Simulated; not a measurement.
# GeRh (Pnma): converging λ and the resistivity

Wanted: the sensitivity of the electron–phonon results for GeRh (Pnma) to each numerical setting, wrong inputs included. The first relaxation steps of the session are not shown, so no cell shown is the starting entry, unless a step says so.

Method: DFT LDA, scalar-relativistic, plane waves, PAW; PAW set soft_1.

The experiments to compare with:

“Strong Electron-Phonon Coupling Superconductivity Induced by a Low-lying Phonon in IrGe” (2018, arxiv:1803.07238) reports for RhGe, by low-temperature specific heat fit below 6 K (polycrystalline, solid-state reaction): Sommerfeld coefficient γ (normal-state electronic coefficient, per mol formula unit) 3.55 mJ/(mol K²).

## (1) The cell after earlier relaxation steps

It takes space group Pnma (No. 62, orthorhombic). Conventional cell: a = 5.585 Å, b = 3.314 Å, c = 6.303 Å, α = 90.00°, β = 90.00°, γ = 90.00°. Nearest to Ge lie 6 Rh at 2.45 to 2.53 Å. Rh has 6 Ge at 2.45 to 2.53 Å nearest. Farther neighbours are not listed.

## (2) Tight relaxation

Phonons are second derivatives about the minimum, so the remaining forces must be small: the thresholds are tightened. Earlier relaxation steps are not shown.

Contents of input.yaml:

```yaml
crystal:
  lattice:
    - [5.58513756, 0.0, 0.0]
    - [0.0, 3.3143439869, 0.0]
    - [0.0, 0.0, 6.3034353653]
  atoms:
    - { symbol: Ge, position: [0.8074285695, 0.75, 0.5683816157] }
    - { symbol: Ge, position: [0.1925714305, 0.25, 0.4316183843] }
    - { symbol: Ge, position: [0.6925714305, 0.25, 0.0683816157] }
    - { symbol: Ge, position: [0.3074285695, 0.75, 0.9316183843] }
    - { symbol: Rh, position: [0.9937286244, 0.75, 0.2023718313] }
    - { symbol: Rh, position: [0.0062713756, 0.25, 0.7976281687] }
    - { symbol: Rh, position: [0.5062713756, 0.25, 0.7023718313] }
    - { symbol: Rh, position: [0.4937286244, 0.75, 0.2976281687] }
kpoints:
  mp_grid: { grid: [6, 8, 4] }
hamiltonian:
  xc: lda
  pseudopotentials: { kind: paw, paw: { folder: soft_1 }, xc_functional: pbe }
scf:
  occupations: { method: methfessel_paxton, width: 0.2 }
output:
  forces: true
  stress: true
  eigenvalues: true
relax:
  adjacent_minimum: "off"
  f_tol: 0.001
  max_steps: 60
  cell: { stress_tol: 0.01 }
```

Started as:

```console
$ dft run input.yaml --threads 8 --pin off --max-ram 20480MiB --backend cpu --events-out ev --progress --plain --runs-dir out
```

Numbers of over 12 decimals in the logs are rounded to 6 here.

The log of the run:

```text
[the first part of the log is left out]
  atom   2  Ge    -0.00064620     0.00000000    -0.00001291
  atom   3  Ge    -0.00064620     0.00000000     0.00001291
  atom   4  Ge     0.00064620     0.00000000    -0.00001291
  atom   5  Rh    -0.00010045     0.00000000    -0.00068093
  atom   6  Rh     0.00010045     0.00000000     0.00068093
  atom   7  Rh     0.00010045     0.00000000    -0.00068093
  atom   8  Rh    -0.00010045     0.00000000     0.00068093
  max |Σ_I F_I| component: 1.08e-19 eV/Å
--- Stress (GPa, compression-positive) ---
       -0.001276       0.000000       0.000000
        0.000000      -0.002169       0.000000
        0.000000       0.000000       0.009188
  P = ⅓ Tr σ = 0.0019 GPa (0.019 kbar)
--- Band table (eV; the first three rows and the last of 60) ---
  k-point 0: bands = ["-60.8775", "-60.8699", "-60.8590", "-60.8514", "-29.0617", "-29.0490", "-28.9151", "-28.9063", "-28.8545", "-28.8347", "-28.8256", "-28.8109", "-28.8024", "-28.7804", "-28.7761", "-28.7538", "-7.2421", "-7.2374", "-7.2242", "-7.2115", "-7.1816", "-7.1808", "-7.1742", "-7.1656", "-7.1648", "-7.1625", "-7.1531", "-7.1518", "-7.1499", "-7.1463", "-7.1432", "-7.1387", "-7.1301", "-7.1277", "-7.1274 [...]
  k-point 1: bands = ["-60.8767", "-60.8715", "-60.8574", "-60.8523", "-29.0599", "-29.0509", "-28.9126", "-28.9063", "-28.8528", "-28.8399", "-28.8225", "-28.8130", "-28.8005", "-28.7875", "-28.7689", "-28.7557", "-7.2412", "-7.2378", "-7.2224", "-7.2134", "-7.1805", "-7.1802", "-7.1719", "-7.1666", "-7.1645", "-7.1610", "-7.1548", "-7.1541", "-7.1520", "-7.1472", "-7.1425", "-7.1374", "-7.1304", "-7.1289", "-7.1246 [...]
  k-point 2: bands = ["-60.8744", "-60.8744", "-60.8545", "-60.8545", "-29.0554", "-29.0554", "-28.9081", "-28.9081", "-28.8476", "-28.8476", "-28.8177", "-28.8177", "-28.7952", "-28.7952", "-28.7612", "-28.7612", "-7.2392", "-7.2392", "-7.2179", "-7.2179", "-7.1794", "-7.1794", "-7.1688", "-7.1688", "-7.1609", "-7.1609", "-7.1571", "-7.1571", "-7.1518", "-7.1518", "-7.1385", "-7.1385", "-7.1305", "-7.1305", "-7.1192 [...]
  k-point 59: bands = ["-60.8623", "-60.8623", "-60.8623", "-60.8623", "-28.9534", "-28.9534", "-28.9534", "-28.9534", "-28.8696", "-28.8696", "-28.8696", "-28.8696", "-28.8059", "-28.8059", "-28.8059", "-28.8059", "-7.2249", "-7.2249", "-7.2249", "-7.2249", "-7.1692", "-7.1692", "-7.1692", "-7.1692", "-7.1548", "-7.1548", "-7.1548", "-7.1548", "-7.1378", "-7.1378", "-7.1378", "-7.1378", "-7.1205", "-7.1205", "-7.120 [...]
--- Relaxed structure (3 steps of the walk, 3 accepted, 1 SCFs on fresh bases) ---
  F+E_penalty+E_count = -41982.37001297 eV   max|allowed force component| = 6.809e-4 eV/Å   (the final SCF, on the basis selected at the relaxed cell)
  cell:  # Å, volume = 116.7003 Å³
    - [5.583555, 0.0, 0.0]
    - [0.0, 3.317023, 0.0]
    - [0.0, 0.0, 6.301047]
  atoms:
    - { symbol: Ge, position: [0.807370, 0.75, 0.568514] }
    - { symbol: Ge, position: [0.192630, 0.25, 0.431486] }
    - { symbol: Ge, position: [0.692630, 0.25, 0.068514] }
    - { symbol: Ge, position: [0.307370, 0.75, 0.931486] }
    - { symbol: Rh, position: [0.993685, 0.75, 0.202497] }
    - { symbol: Rh, position: [0.00631465, 0.25, 0.797503] }
    - { symbol: Rh, position: [0.506315, 0.25, 0.702497] }
    - { symbol: Rh, position: [0.493685, 0.75, 0.297503] }
```

It took 14 s on 8 threads of Arm Neoverse V2, shared host; peak memory 0.92 GiB.

Little changed from the start: no atom moved by 0.005 Å and no cell edge by 0.1 %.

Numbers from this step:

```yaml
pressure: 0.001915 GPa
volume_per_atom: 14.59 Å³/atom
metallic_on_mesh: yes
gap_on_the_k_mesh: 0 eV
```

The largest force is now 6.8e-4 eV/Å and the largest stress component 0.0092 GPa, small enough for phonons.

## (3) Coupling and resistivity: k mesh 6×10×5

The k mesh carries the ground state and the response; it alone departs from the middle rung (q 2×2×1, k 4×6×4, scattering 8×12×8, Methfessel–Paxton 0.2 eV or Gaussian 0.15 eV for a magnet, default cutoff).

Contents of input.yaml:

```yaml
crystal:
  lattice:
    - [5.583555211, 0.0, 0.0]
    - [0.0, 3.3170232421, 0.0]
    - [0.0, 0.0, 6.3010466625]
  atoms:
    - { symbol: Ge, position: [0.8073698387, 0.75, 0.568514045] }
    - { symbol: Ge, position: [0.1926301613, 0.25, 0.431485955] }
    - { symbol: Ge, position: [0.6926301613, 0.25, 0.068514045] }
    - { symbol: Ge, position: [0.3073698387, 0.75, 0.931485955] }
    - { symbol: Rh, position: [0.9936853515, 0.75, 0.2024967027] }
    - { symbol: Rh, position: [0.0063146485, 0.25, 0.7975032973] }
    - { symbol: Rh, position: [0.5063146485, 0.25, 0.7024967027] }
    - { symbol: Rh, position: [0.4936853515, 0.75, 0.2975032973] }
kpoints:
  mp_grid: { grid: [6, 10, 5] }
hamiltonian:
  xc: lda
  pseudopotentials: { kind: paw, paw: { folder: soft_1 }, xc_functional: pbe }
scf:
  occupations: { method: methfessel_paxton, width: 0.2 }
output:
  eigenvalues: true
phonons:
  method: dfpt
  qmesh: [2, 2, 1]
  temperatures: { t_max: 1000, t_step: 50 }
  qpath:
    path:
      - [[0.0, 0.0, 0.0], [0.5, 0.0, 0.0], [0.5, 0.5, 0.0], [0.0, 0.5, 0.0], [0.0, 0.0, 0.0], [0.0, 0.0, 0.5], [0.5, 0.0, 0.5], [0.5, 0.5, 0.5], [0.0, 0.5, 0.5], [0.0, 0.0, 0.5]]
      - [[0.5, 0.0, 0.0], [0.5, 0.0, 0.5]]
      - [[0.0, 0.5, 0.0], [0.0, 0.5, 0.5]]
      - [[0.5, 0.5, 0.0], [0.5, 0.5, 0.5]]
    npoints: 10
  electrical_resistivity:
    mesh: [8, 12, 8]
    temperatures: [20.0, 50.0, 80.0, 100.0, 150.0, 200.0, 273.0, 300.0, 400.0, 500.0, 600.0, 800.0]
  superconductivity: { mesh: [8, 12, 8], eliashberg_equations: false }
```

The log of the run:

```text
[...]
Crystal: 8 atoms, lattice volume = 116.700 Å³
Basis set: ecut = 420 eV, 2277 PW (Γ), exchange–correlation on 80×48×96 points (8 copies of the dense FFT grid, shifted against one another)
Bands: 75, of which v1, the nominal top of the filled ones, is band 62 counted from 1 (61 counted from 0)
Symmetry: 8 space group operations
k-points: 72 of 300
[...]
SCF iter   1: F=—  HF=-41986.351465 eV  |F-HF|=—  |Δ(HF+E_count)|=         —  Δρ=1.19e-1  dr2=2.00e1  ethr=3.10e-3  ⟨swp⟩=5.1  Hψ=17384  notcnv=0
[...]
SCF iter  12: F=-41982.351097 eV  HF=-41982.351097 eV  |F-HF|=7.28e-12  |Δ(HF+E_count)|=  7.28e-12  S|Δr|=    0.00e0  Δρ=5.66e-8  dr2=3.83e-12  ethr=1.00e-12  ⟨swp⟩=10.8  Hψ=25783  notcnv=0
SCF 1 converged in 12 iterations: F = -41982.351097 eV  dr2 = 3.83e-12
[...]
phonons: the bands overlap, so this run is a metal and interpolates without the dipole-dipole term. If the crystal is really an insulator or semiconductor, its LO-TO splitting is missing
NSCF: frozen V_eff on 72 k-points
WARN: eigensolver did not converge (k=3): 1 band(s) unlocked after 20 sweeps at ethr=3.22e-12 eV (storage-precision floor; scheduled 1.00e-12 eV) (lowest unlocked band 74, counted from 0; max residual 4.00e-6 eV among the unlocked bands, 4.00e-6 eV over every band; other slots of this pass that fall short are told together in one closing line; warning suppressed until the next SCF loop or pass starts)
[...]
DFPT response loops at q = (0, 0, 0) (fractional): preconditioner auto → Kerker (q_TF=auto, 2.756 Å⁻¹) (partly filled bands, converged f_vac=0.000); β = 1.00, the filter's whole step (`scf.mixing.beta` (0.50) is not read by the response loops under this deck's `scf.mixing.preconditioner`; to damp them name `kerker` or `kerker_dos`, under which they read `scf.mixing.beta`, and type it under 1.00, their step now; both keys bind the ground state too); Broyden in place of MSR1
[...]
SCF iter   1: F=—  HF=-41986.351465 eV  |F-HF|=—  |Δ(HF+E_count)|=         —  Δρ=1.19e-1  dr2=2.00e1  ethr=3.10e-3  ⟨swp⟩=5.1  Hψ=17384  notcnv=0
[...]
SCF iter  12: F=-41982.351097 eV  HF=-41982.351097 eV  |F-HF|=0.00e0  |Δ(HF+E_count)|=  7.28e-12  S|Δr|=    0.00e0  Δρ=5.67e-8  dr2=3.84e-12  ethr=1.00e-12  ⟨swp⟩=3.0  Hψ=11906  notcnv=0
SCF 2 converged in 12 iterations: F = -41982.351097 eV  dr2 = 3.84e-12
[...]
SCF converged after 12 iterations
Stability not checked: this state was not tested for a lower state beside it, because cold or Methfessel-Paxton smearing, or corrected tetrahedra, fill the levels in a way that the test cannot read (fill_not_monotonic; see scf.lower_state_search)
Free energy (F): -41982.351097 eV
[...]
Internal energy: -41982.354679 eV  (E = F + TS)
E sigma→0 (E₀):  -41982.351993 eV
Entropy (-TS):   0.003582 eV (0.448 meV/atom)
Fermi energy:    17.252673 eV
Step filling:    the computed levels leave a gap of 0.0038 eV = 0.0 smearing widths at the electron count; against every level under it full and every level over it empty, smearing changes F+E_penalty+E_count by +0.369 meV and its σ→0 estimate by -0.527 meV
[...]
--- Band table (eV; the first three rows and the last of 72) ---
  k-point 0: bands = [... 58 lower, 15.9695, 16.1546, 16.2492, 16.9764, 17.8603, 18.3395, 19.7606, 19.9894, ... 9 higher]
  k-point 1: bands = [... 58 lower, 16.1036, 16.1629, 16.2297, 16.6884, 17.9628, 18.8491, 19.8082, 20.0212, ... 9 higher]
  k-point 2: bands = [... 58 lower, 16.1071, 16.1741, 16.2690, 16.5086, 18.3128, 19.0103, 19.8955, 20.6881, ... 9 higher]
  k-point 71: bands = [... 58 lower, 16.0795, 16.0795, 16.9062, 16.9062, 16.9062, 16.9062, 20.6696, 20.6696, ... 9 higher]
--- Phonons (Γ-DFPT): 6 representative perturbations + reference (Σ response iterations 31) ---
  ASR residual: 2.510e-5 → 0.000e0 eV/Å²; symmetrization residual: 4.792e-7 eV/Å²
  ASR residual per site (eV/Å²): 6.45e-6 6.45e-6 6.45e-6 6.45e-6 2.51e-5 2.51e-5 2.51e-5 2.51e-5
  Γ frequencies (cm⁻¹): 0.00 0.00 0.00 92.72 128.74 129.77 140.17 148.43 155.42 159.57 162.23 183.56 195.29 197.38 200.61 205.26 210.40 221.93 241.07 245.49 247.36 253.66 267.96 268.70
--- Phonons (arbitrary-q DFPT): 4 irreducible q on the 2×2×1 mesh ---
  q = [0.0000, 0.0000, 0.0000] (star 1, of the zone-centre solve; hermiticity 6.34e-8, symmetrization 1.21e-13): -0.00 -0.00 -0.00 92.72 128.74 129.77 140.17 148.43 155.42 159.57 162.23 183.56 195.29 197.38 200.61 205.26 210.40 221.93 241.07 245.49 247.36 253.66 267.96 268.70
  q = [0.0000, -0.5000, 0.0000] (star 1, 6 solved perturbations on 96 of 300 k-point pairs; hermiticity 8.14e-8, symmetrization 1.27e-11): 81.77 81.77 94.42 94.42 126.99 126.99 130.67 130.67 152.93 152.93 162.26 162.26 191.50 191.50 208.37 208.37 240.84 240.84 250.05 250.05 256.47 256.47 273.56 273.56
[...]
sum rule: each row above includes the acoustic sum rule's correction from the zone centre's row sums; it moved no ω² by more than (0.26 cm⁻¹)²
  mesh force constants: q→R imaginary residual 0.00e0; ASR residual 2.510e-5 → 0.000e0 eV/Å²; symmetrization residual 1.074e-14 eV/Å²
  interpolated dispersion: 124 rows × 24 modes
  density of states and harmonic sums: on the 12×20×10 q-mesh, interpolated from the force constants of a 2×2×1 supercell (no non-analytic term)
  largest difference from the sums on the solved wave vectors: F 1.57e-1 eV, S 2.22e-4 and C_V 6.45e-5 eV/K
  zero-point energy: 0.266072 eV/cell   skipped modes (ω ≤ 0): 3   left out of the sums: 5.21e-5 of the cell's modes: C_V's classical limit lies that fraction below 3 k_B per atom; for a crystal, a wire or a layer, F and S can be off by more, and a phonons.interpolated_qmesh denser along its periods is the remedy for the sampling
--- Electrical resistivity: potentials and phonons of a 2×2×1 supercell ---
  scattering by harmonic phonons alone, with no dipole-dipole term; scattering by other electrons, impurities, surfaces and spin disorder is left out, and so is spin–orbit coupling
  the resistivity is that of a variational response, whose dependence on the energy is improved iteratively
  at the Fermi level of each mesh (of a tensor a third of its trace):
           mesh   spin    states/(eV spin)  plasma energy (eV)         λ      λ_tr    ħω_log (meV)
         8×12×8                     1.8890              4.3142    0.5128    0.5425          13.513
          4×6×4                     1.7299              3.8627    0.4581    0.5210          13.706
  resistivity on the deck's mesh, µΩ·cm:
     T (K)       trace/3  mesh converged            xx            yy            zz    lowest order   relaxation time
     20.00     1.8055e-1              no     3.0203e-1     4.6904e-2     1.9270e-1       3.6177e-1         1.8083e-1
     50.00      3.2713e0              no      5.4129e0      1.0068e0      3.3942e0        4.3222e0          3.1911e0
     80.00      8.3971e0              no      1.3973e1      2.6728e0      8.5455e0        9.9994e0          8.2026e0
    100.00      1.2189e1              no      2.0357e1      3.8863e0      1.2323e1        1.4047e1          1.1923e1
    150.00      2.1771e1              no      3.6562e1      6.9271e0      2.1823e1        2.4214e1          2.1341e1
    200.00      3.1114e1              no      5.2404e1      9.8941e0      3.1045e1        3.4203e1          3.0529e1
    273.00      4.4441e1              no      7.5048e1      1.4140e1      4.4136e1        4.8569e1          4.3630e1
    300.00      4.9327e1              no      8.3365e1      1.5697e1      4.8918e1        5.3856e1          4.8432e1
    400.00      6.7396e1              no      1.1422e2      2.1441e1      6.6524e1        7.3485e1          6.6187e1
    500.00      8.5592e1              no      1.4546e2      2.7180e1      8.4137e1        9.3361e1          8.4066e1
    600.00      1.0400e2              no      1.7723e2      3.2938e1      1.0184e2        1.1359e2          1.0216e2
    800.00      1.4152e2              no      2.4239e2      4.4557e1      1.3760e2        1.5525e2          1.3902e2
  mean free path at 20 K (of a tensor a third of its trace): 1882 nm by what each carries, 1139 by the Fermi surface alone
  Hall coefficient in a weak field at 20 K (a third of the trace): 5.750e-10 m³/C (how far it moves between the two finest meshes is not known); by each state's relaxation time: 5.690e-10 m³/C; by a constant relaxation time: 1.600e-10 m³/C
[...]
the resistivity times a path that all electrons share, by the Fermi surface of the deck's mesh alone (a third of the trace): 1.809e-15 Ω·m²
  not converged in the mesh (λ; λ_tr; the resistivity at 20 K by 41.55 %; the resistivity at 50 K by 42.13 %; the resistivity at 80 K by 38.90 %; the resistivity at 100 K by 37.83 %; the resistivity at 150 K by 36.41 %; the resistivity at 200 K by 35.49 %; the resistivity at 273 K by 34.26 %; the resistivity at 300 K by 33.80 %; the resistivity at 400 K by 32.02 %; the resistivity at 500 K by 30.15 %; the resistivity [...]
  vibrations of 4 cells: unjudged by the run; compare a larger repeat
  the changes of the potential over all sites missed a rigid shift's by 0.00 % (the site terms' by 0.03 %)
  between the force constants' wavevectors the phonons are obtained by Fourier interpolation alone: along a vector of fewer than three repeats the shortest translation of the supercell is 6.301 Å, and under 7.500 Å the phonon self-energy is left out by default: enlarge phonons.supercell (under dfpt, phonons.qmesh)
--- Superconductivity: potentials and phonons of a 2×2×1 supercell ---
  pairing by harmonic phonons, in the closed forms alone; spin fluctuations are left out, and so is spin–orbit coupling
           mesh         λ    ħω_log (meV)  μ* declared at (meV)
         8×12×8    0.5128          13.513               17.339
          4×6×4    0.4581          13.706               17.580
  λ by the species' shares of the modes' patterns: Ge 0.2029, Rh 0.3099
  transition temperature on the deck's mesh (K), isotropic and anisotropic, restricted to the Fermi surface (FSR) and over the full bandwidth (FBW), and the last with the density of states resolved in a narrower window:
        μ*   McMillan   Allen–Dynes      iso. FSR      iso. FBW    aniso. FSR    aniso. FBW  narrow window
      0.08      2.747         2.821             -             -             -             -              -
      0.10      2.103         2.154             -             -             -             -              -
      0.12      1.547         1.582             -             -             -             -              -
      0.13      1.304         1.332             -             -             -             -              -
      0.14      1.084         1.106             -             -             -             -              -
      0.16      0.713         0.727             -             -             -             -              -
      0.20      0.237         0.241             -             -             -             -              -
  not judged without the Eliashberg equations: between neighbouring meshes, the two finest first, λ moves by 10.67 %
  vibrations of 4 cells: unjudged by the run; compare a larger repeat
[...]
```

It took 9.6 min on 8 threads; peak memory 2.7 GiB.

Reading the cycles: dr2 is the Hartree energy of the density residual (eV), the measure of convergence; HF is the Harris–Foulkes estimate of the energy, which meets the free energy F at convergence.

This step gave:

* zero point energy: 0.2661 eV/cell
* share of imaginary modes in the plain interpolation between solved wavevectors: 0
* highest frequency, solved or plainly interpolated: 273.6 cm⁻¹
* Debye temperature (second moment): 351 K
* resistivity at 300 K: 49.33 μΩ cm, mean of the axes
* coupling constant λ: 0.5128
* density of states at the Fermi level: 1.889 states/eV a spin and cell
* log mean phonon energy ħω_log: 13.51 meV
* transport coupling constant λ_tr: 0.5307, 0.5269, 0.5698 (xx, yy, zz)
* Drude plasma energy: 2.603, 6.017, 3.586 eV (xx, yy, zz)
* resistivity times mean free path: 29.34, 7.13, 17.81 × 10⁻¹⁶ Ω m² (xx, yy, zz)
* second-moment phonon energy ħω₂: 17.34 meV

[end of part 1 of 5]

[Logs are printed without paths, hosts, clocks, repeated set-up lines and the standing remarks that a program may print on its own settings, such as how far it seeks lower states.]

[Hosts, paths, dates, database ids (printed as entryN), source tags and the programs' standing remarks are cut or masked in the printed files.]
